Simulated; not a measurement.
# SrAl2S4 (Cccm): the host for defect calculations, part 3 of 3

Before any defect goes in: SrAl2S4 (Cccm) at rest, and how it screens a charge.

Plane-wave PAW DFPT, PBEsol; dielectric tensors, Born charges and zone-centre modes of the host (the session's first sound run).

So far. Step 2 (Dielectric tensors of the host): The principal values of the electronic dielectric tensor are 4.64, 4.65 and 5.15. The principal values of the static dielectric tensor are 7.92, 8.46 and 9.32.

## Step 6: Defect free supercell relaxed from displaced atoms

This step: plane-wave PAW DFT, PBEsol; relaxation of the defect-free supercell from random displacements, a test of the host's stability.

The input, pristine.rattled/input.yaml:

```yaml
crystal:
  lattice:
    - [0.0, 10.3668170904, 10.4147745214]
    - [5.9170856315, 0.0, 10.4147745214]
    - [5.9170856315, 10.3668170904, 0.0]
  atoms:
    - { symbol: Sr, position: [0.375, 0.875, 0.125] }
    - { symbol: Sr, position: [0.375, 0.875, 0.625] }
    - { symbol: Sr, position: [0.875, 0.375, 0.125] }
    - { symbol: Sr, position: [0.875, 0.375, 0.625] }
    - { symbol: Sr, position: [0.125, 0.625, 0.375] }
    - { symbol: Sr, position: [0.125, 0.625, 0.875] }
    - { symbol: Sr, position: [0.625, 0.125, 0.375] }
    - { symbol: Sr, position: [0.625, 0.125, 0.875] }
    - { symbol: Al, position: [0.1186093923, 0.8813906077, 0.1198136814] }
    - { symbol: Al, position: [0.1186093923, 0.8813906077, 0.6198136814] }
    - { symbol: Al, position: [0.6186093923, 0.3813906077, 0.1198136814] }
    - { symbol: Al, position: [0.6186093923, 0.3813906077, 0.6198136814] }
    - { symbol: Al, position: [0.3813906077, 0.6186093923, 0.3801863186] }
    - { symbol: Al, position: [0.3813906077, 0.6186093923, 0.8801863186] }
    - { symbol: Al, position: [0.8813906077, 0.1186093923, 0.3801863186] }
    - { symbol: Al, position: [0.8813906077, 0.1186093923, 0.8801863186] }
    - { symbol: Al, position: [0.3698136814, 0.1301863186, 0.3686093923] }
    - { symbol: Al, position: [0.3698136814, 0.1301863186, 0.8686093923] }
    - { symbol: Al, position: [0.8698136814, 0.6301863186, 0.3686093923] }
    - { symbol: Al, position: [0.8698136814, 0.6301863186, 0.8686093923] }
    - { symbol: Al, position: [0.1301863186, 0.3698136814, 0.1313906077] }
    - { symbol: Al, position: [0.1301863186, 0.3698136814, 0.6313906077] }
    - { symbol: Al, position: [0.6301863186, 0.8698136814, 0.1313906077] }
    - { symbol: Al, position: [0.6301863186, 0.8698136814, 0.6313906077] }
    - { symbol: S, position: [0.3236361532, 0.6763638468, 0.0910671662] }
    - { symbol: S, position: [0.3236361532, 0.6763638468, 0.5910671662] }
    - { symbol: S, position: [0.8236361532, 0.1763638468, 0.0910671662] }
    - { symbol: S, position: [0.8236361532, 0.1763638468, 0.5910671662] }
    - { symbol: S, position: [0.1763638468, 0.8236361532, 0.4089328338] }
    - { symbol: S, position: [0.1763638468, 0.8236361532, 0.9089328338] }
    - { symbol: S, position: [0.6763638468, 0.3236361532, 0.4089328338] }
    - { symbol: S, position: [0.6763638468, 0.3236361532, 0.9089328338] }
    - { symbol: S, position: [0.3410671662, 0.1589328338, 0.0736361532] }
    - { symbol: S, position: [0.3410671662, 0.1589328338, 0.5736361532] }
    - { symbol: S, position: [0.8410671662, 0.6589328338, 0.0736361532] }
    - { symbol: S, position: [0.8410671662, 0.6589328338, 0.5736361532] }
    - { symbol: S, position: [0.1589328338, 0.3410671662, 0.4263638468] }
    - { symbol: S, position: [0.1589328338, 0.3410671662, 0.9263638468] }
    - { symbol: S, position: [0.6589328338, 0.8410671662, 0.4263638468] }
    - { symbol: S, position: [0.6589328338, 0.8410671662, 0.9263638468] }
    - { symbol: S, position: [0.4174309579, 0.9174309579, 0.3325690421] }
    - { symbol: S, position: [0.4174309579, 0.9174309579, 0.8325690421] }
    - { symbol: S, position: [0.9174309579, 0.4174309579, 0.3325690421] }
    - { symbol: S, position: [0.9174309579, 0.4174309579, 0.8325690421] }
    - { symbol: S, position: [0.0825690421, 0.0825690421, 0.1674309579] }
    - { symbol: S, position: [0.0825690421, 0.0825690421, 0.6674309579] }
    - { symbol: S, position: [0.5825690421, 0.5825690421, 0.1674309579] }
    - { symbol: S, position: [0.5825690421, 0.5825690421, 0.6674309579] }
    - { symbol: S, position: [0.0825690421, 0.5825690421, 0.1674309579] }
    - { symbol: S, position: [0.0825690421, 0.5825690421, 0.6674309579] }
    - { symbol: S, position: [0.5825690421, 0.0825690421, 0.1674309579] }
    - { symbol: S, position: [0.5825690421, 0.0825690421, 0.6674309579] }
    - { symbol: S, position: [0.4174309579, 0.4174309579, 0.3325690421] }
    - { symbol: S, position: [0.4174309579, 0.4174309579, 0.8325690421] }
    - { symbol: S, position: [0.9174309579, 0.9174309579, 0.3325690421] }
    - { symbol: S, position: [0.9174309579, 0.9174309579, 0.8325690421] }
basis:
  ecutwfc: 420
  xc_grid: 2
hamiltonian:
  xc: pbesol
kpoints:
  mp_grid: { grid: [1, 1, 1], shift: [0.25, 0.25, 0.25] }
scf:
  occupations: { method: fermi_dirac, width: 0.01 }
  max_iter: 80
output:
  forces: true
relax:
  f_tol: 0.01
  max_steps: 120
  random_displacement: { amplitude: 0.08, seed: 4452 }
checkpoint:
  write: "../pristine.rattled.run"
  compress: false
  write_wavefunctions: false
  write_every: 100000
```

Command:

```bash
$ dft run input.yaml --threads 8 --pin off --max-ram 22609MiB --backend cpu --events-out ev --progress --plain --runs-dir out
```

Numbers of over 12 decimals in the logs are rounded to 6 here.

Output:

```text
[...]
Crystal: 56 atoms, lattice volume = 1277.713 Å³
Basis set: ecut = 420 eV, 24919 PW (Γ), exchange–correlation on 200×162×160 points (8 copies of the dense FFT grid, shifted against one another)
Bands: 216, of which v1, the nominal top of the filled ones, is band 160 counted from 1 (159 counted from 0)
Symmetry: 1 space group operations
k-points: 1
[...]
SCF iter   1: F=—  HF=-64727.924113 eV  |F-HF|=—  |Δ(HF+E_count)|=         —  Δρ=3.79e-3  dr2=2.99e-1  ethr=1.77e-3  ⟨swp⟩=10.0  Hψ=1351  notcnv=0  defer=12
[...]
SCF iter   6: F=-64727.843024 eV  HF=-64727.843024 eV  |F-HF|=5.51e-7  |Δ(HF+E_count)|=   5.98e-6  Δρ=6.26e-6  dr2=1.30e-6  ethr=7.81e-10  ⟨swp⟩=4.0  Hψ=692  notcnv=0
SCF 1 converged in 6 iterations: F = -64727.843024 eV  dr2 = 1.30e-6
[...]
relax step   1: F+E_penalty+E_count = -64727.84302449 eV  Δ(F+E_penalty+E_count) = +0.000e0 eV  max|allowed force component| = 2.149e0 eV/Å  Δτ_max = 0.0000 Å  (6 SCF iters, dr2 threshold 2.50e-6 eV, accepted)
[... the SCF cycles and remarks between the steps are left out from here to the last step ...]
relax step   2: F+E_penalty+E_count = -64729.33933667 eV  Δ(F+E_penalty+E_count) = -1.496e0 eV  max|allowed force component| = 8.026e-1 eV/Å  Δτ_max = 0.1917 Å  (6 SCF iters, dr2 threshold 1.00e-4 eV, accepted)
relax step   3: F+E_penalty+E_count = -64729.71213966 eV  Δ(F+E_penalty+E_count) = -3.728e-1 eV  max|allowed force component| = 4.956e-2 eV/Å  Δτ_max = 0.1103 Å  (5 SCF iters, dr2 threshold 4.03e-5 eV, accepted)
relax step   4: F+E_penalty+E_count = -64729.68536164 eV  Δ(F+E_penalty+E_count) = +2.678e-2 eV  max|allowed force component| = 1.889e-1 eV/Å  Δτ_max = 0.0262 Å  (6 SCF iters, dr2 threshold 1.54e-7 eV, rejected (line search))
relax step   5: F+E_penalty+E_count = -64729.71596745 eV  Δ(F+E_penalty+E_count) = -3.828e-3 eV  max|allowed force component| = 1.740e-2 eV/Å  Δτ_max = 0.0131 Å  (6 SCF iters, accepted)
SCF iter   1: F=—  HF=-64729.715809 eV  |F-HF|=—  |Δ(HF+E_count)|=         —  Δρ=2.33e-4  dr2=8.22e-4  ethr=1.93e-6  ⟨swp⟩=4.0  Hψ=399  notcnv=0  defer=50
[...]
SCF iter   5: F=-64729.716609 eV  HF=-64729.716609 eV  |F-HF|=1.51e-8  |Δ(HF+E_count)|=   1.43e-7  Δρ=1.52e-6  dr2=4.45e-8  ethr=3.13e-11  ⟨swp⟩=4.0  Hψ=699  notcnv=0
SCF 6 converged in 5 iterations: F = -64729.716609 eV  dr2 = 4.45e-8
relax step   6: F+E_penalty+E_count = -64729.71660913 eV  Δ(F+E_penalty+E_count) = -6.417e-4 eV  max|allowed force component| = 2.316e-3 eV/Å  Δτ_max = 0.0064 Å  (5 SCF iters, accepted)
SCF converged after 5 iterations
Free energy (F): -64729.716609 eV
[...]
Internal energy: -64729.716609 eV  (E = F + TS)
E sigma→0 (E₀):  -64729.716609 eV
Fermi energy:    6.371502 eV
[...]
--- Forces (eV/Å), atoms counted from 1 ---
  atom   1  Sr     0.00010507     0.00061698     0.00083198
  atom   2  Sr    -0.00048526     0.00008676     0.00096030
  atom   3  Sr    -0.00012478    -0.00034061    -0.00018450
  atom   4  Sr     0.00000728     0.00015324    -0.00013841
  atom   5  Sr     0.00013211    -0.00030722    -0.00039718
  atom   6  Sr    -0.00014214     0.00089381     0.00025554
  atom   7  Sr     0.00026150     0.00028231    -0.00012965
  atom   8  Sr    -0.00030259     0.00074767    -0.00000632
  atom   9  Al     0.00089692     0.00059760    -0.00007316
  atom  10  Al     0.00012861    -0.00048881     0.00127995
  atom  11  Al     0.00052461    -0.00108809     0.00003236
  atom  12  Al     0.00095176     0.00041151     0.00041889
  atom  13  Al     0.00115866     0.00151453     0.00026431
  atom  14  Al    -0.00046801     0.00056504    -0.00110666
  atom  15  Al    -0.00189906     0.00112004    -0.00079016
  atom  16  Al     0.00179823     0.00074159    -0.00078012
  atom  17  Al    -0.00092243    -0.00037116     0.00029211
  atom  18  Al    -0.00039768    -0.00006997    -0.00101683
  atom  19  Al    -0.00012182     0.00116894    -0.00155853
  atom  20  Al    -0.00012335    -0.00027362    -0.00011231
  atom  21  Al     0.00112862     0.00063757     0.00100642
  atom  22  Al    -0.00004874    -0.00039637     0.00047670
  atom  23  Al    -0.00071788     0.00070770     0.00038680
  atom  24  Al    -0.00017189    -0.00011306     0.00109796
  atom  25  S      0.00181793     0.00095380    -0.00051702
  atom  26  S      0.00046737     0.00051124     0.00030755
  atom  27  S     -0.00035212     0.00131512    -0.00148512
  atom  28  S     -0.00026254     0.00011779     0.00009026
  atom  29  S     -0.00040386    -0.00027497     0.00028953
  atom  30  S     -0.00101218    -0.00044520    -0.00031057
  atom  31  S      0.00085950     0.00038348     0.00083580
  atom  32  S     -0.00132596     0.00009722     0.00017559
  atom  33  S      0.00030231    -0.00024344     0.00052375
  atom  34  S     -0.00066039    -0.00079059    -0.00084025
  atom  35  S      0.00106623     0.00057092     0.00160949
  atom  36  S      0.00042541     0.00085600     0.00054087
  atom  37  S     -0.00108964     0.00105078    -0.00072949
  atom  38  S     -0.00156790     0.00014650    -0.00033017
  atom  39  S     -0.00023059    -0.00158635    -0.00035227
  atom  40  S     -0.00077028    -0.00087079    -0.00004517
[...]
atom  45  S     -0.00044494    -0.00024670     0.00067235
  atom  46  S     -0.00136822     0.00056587     0.00011835
  atom  47  S     -0.00180692    -0.00086415     0.00069562
  atom  48  S     -0.00148553     0.00039150     0.00039530
  atom  49  S      0.00008268    -0.00056311     0.00000691
  atom  50  S      0.00073713    -0.00166333    -0.00072867
  atom  51  S      0.00126453    -0.00070071    -0.00061121
  atom  52  S     -0.00052133    -0.00010541    -0.00029885
  atom  53  S     -0.00033992    -0.00041594    -0.00074334
  atom  54  S      0.00038915    -0.00121508     0.00002171
  atom  55  S     -0.00105489    -0.00063014     0.00013051
  atom  56  S     -0.00056923    -0.00060229     0.00027394
  max |Σ_I F_I| component: 6.12e-5 eV/Å
--- Relaxed structure (6 steps of the walk, 5 accepted, 0 SCFs on fresh bases) ---
  F+E_penalty+E_count = -64729.71660913 eV   max|allowed force component| = 2.316e-3 eV/Å
  atoms:
    - { symbol: Sr, position: [0.375164, 0.874227, 0.125022] }
    - { symbol: Sr, position: [0.375113, 0.874286, 0.625039] }
    - { symbol: Sr, position: [0.875181, 0.374245, 0.125009] }
    - { symbol: Sr, position: [0.875143, 0.374300, 0.624983] }
    - { symbol: Sr, position: [0.125249, 0.624168, 0.375079] }
    - { symbol: Sr, position: [0.125161, 0.624222, 0.875126] }
    - { symbol: Sr, position: [0.625264, 0.124163, 0.375043] }
    - { symbol: Sr, position: [0.625147, 0.124253, 0.875129] }
    - { symbol: Al, position: [0.118911, 0.880311, 0.120046] }
    - { symbol: Al, position: [0.118886, 0.880281, 0.620056] }
    - { symbol: Al, position: [0.618949, 0.380319, 0.120022] }
    - { symbol: Al, position: [0.618881, 0.380329, 0.620012] }
    - { symbol: Al, position: [0.381401, 0.618161, 0.380099] }
    - { symbol: Al, position: [0.381397, 0.618218, 0.880054] }
    - { symbol: Al, position: [0.881395, 0.118211, 0.380109] }
    - { symbol: Al, position: [0.881419, 0.118216, 0.880029] }
    - { symbol: Al, position: [0.370137, 0.129469, 0.368501] }
    - { symbol: Al, position: [0.370110, 0.129465, 0.868491] }
    - { symbol: Al, position: [0.870135, 0.629527, 0.368430] }
    - { symbol: Al, position: [0.870128, 0.629452, 0.868470] }
    - { symbol: Al, position: [0.130294, 0.368924, 0.131597] }
    - { symbol: Al, position: [0.130312, 0.368921, 0.631610] }
    - { symbol: Al, position: [0.630312, 0.868928, 0.131598] }
    - { symbol: Al, position: [0.630300, 0.868937, 0.631615] }
    - { symbol: S, position: [0.324152, 0.675199, 0.090803] }
    - { symbol: S, position: [0.324086, 0.675200, 0.590882] }
    - { symbol: S, position: [0.824175, 0.175234, 0.090777] }
    - { symbol: S, position: [0.824070, 0.175266, 0.590884] }
    - { symbol: S, position: [0.176201, 0.823252, 0.409272] }
    - { symbol: S, position: [0.176165, 0.823327, 0.909288] }
    - { symbol: S, position: [0.676211, 0.323255, 0.409233] }
    - { symbol: S, position: [0.676180, 0.323337, 0.909274] }
    - { symbol: S, position: [0.341578, 0.157962, 0.073326] }
    - { symbol: S, position: [0.341619, 0.157996, 0.573318] }
    - { symbol: S, position: [0.841595, 0.657939, 0.073301] }
    - { symbol: S, position: [0.841617, 0.657982, 0.573268] }
    - { symbol: S, position: [0.158833, 0.340434, 0.426785] }
    - { symbol: S, position: [0.158807, 0.340434, 0.926792] }
    - { symbol: S, position: [0.658809, 0.840460, 0.426800] }
    - { symbol: S, position: [0.658818, 0.840424, 0.926797] }
    - { symbol: S, position: [0.417237, 0.917002, 0.332774] }
    - { symbol: S, position: [0.417215, 0.916986, 0.832764] }
    - { symbol: S, position: [0.917150, 0.417101, 0.332753] }
    - { symbol: S, position: [0.917207, 0.416997, 0.832749] }
    - { symbol: S, position: [0.082826, 0.081603, 0.167156] }
    - { symbol: S, position: [0.082822, 0.081607, 0.667056] }
    - { symbol: S, position: [0.582808, 0.581627, 0.167197] }
    - { symbol: S, position: [0.582789, 0.581644, 0.667085] }
    - { symbol: S, position: [0.083287, 0.581345, 0.167291] }
    - { symbol: S, position: [0.083271, 0.581342, 0.667337] }
    - { symbol: S, position: [0.583273, 0.081349, 0.167310] }
    - { symbol: S, position: [0.583213, 0.081392, 0.667345] }
    - { symbol: S, position: [0.417554, 0.416840, 0.332970] }
    - { symbol: S, position: [0.417499, 0.416889, 0.833002] }
    - { symbol: S, position: [0.917514, 0.916878, 0.333038] }
    - { symbol: S, position: [0.917465, 0.916907, 0.833038] }
```

The job ended after 30 s (8 threads of Arm Neoverse V2, shared host; peak memory 1.8 GiB; 3.7 min of CPU time).

Step by step:

```tsv
step	energy less that of the first step (eV)	largest force component (eV/Å)
1	0.0000	2.1493
2	-1.4963	0.8026
3	-1.8691	0.0496
4	-1.8423	0.1889
5	-1.8729	0.0174
6	-1.8736	0.0023
```

Relaxation step 4 was tried and not accepted.

The relaxation ends 33 meV an atom lower than the displaced start, with a largest force component of 0.0023 eV/Å.

## Step 7: Summary of results

* electronic dielectric constant: principal values (4.64, 4.65, 5.15)
* static dielectric constant: principal values (7.92, 8.46, 9.32)
* gap on the k-mesh of the response run (PBEsol): 3.83 eV
* supercell relaxed in its symmetry less the displaced and relaxed one: 0.000 eV
* energy an atom at one point at (¼, ¼, ¼) less that on the dense mesh: 0.001 eV

Step 6: The energy fell by 1.874 eV from the randomly displaced start; against the sites as typed, S46 ends farthest off, by 0.01 Å, once the mean shift is taken out. The displaced cell ends within 0.01 eV of the symmetric one relaxed in its symmetry, so no lower structure shows in this supercell. The k-mesh can miss the band edges, so this gap is an upper bound at this level. All at zero temperature.

[Logs are printed without paths, hosts, clocks, repeated set-up lines and the standing remarks that a program may print on its own settings, such as how far it seeks lower states.]

[Hosts, paths, dates, database ids (printed as entryN), source tags and the programs' standing remarks are cut or masked in the printed files.]

[Runs of the host that timed out are not shown.]

[For some hosts the program warned that the k-mesh of the response run may be too coarse for force constants and the static dielectric constant; such warnings are not always shown.]
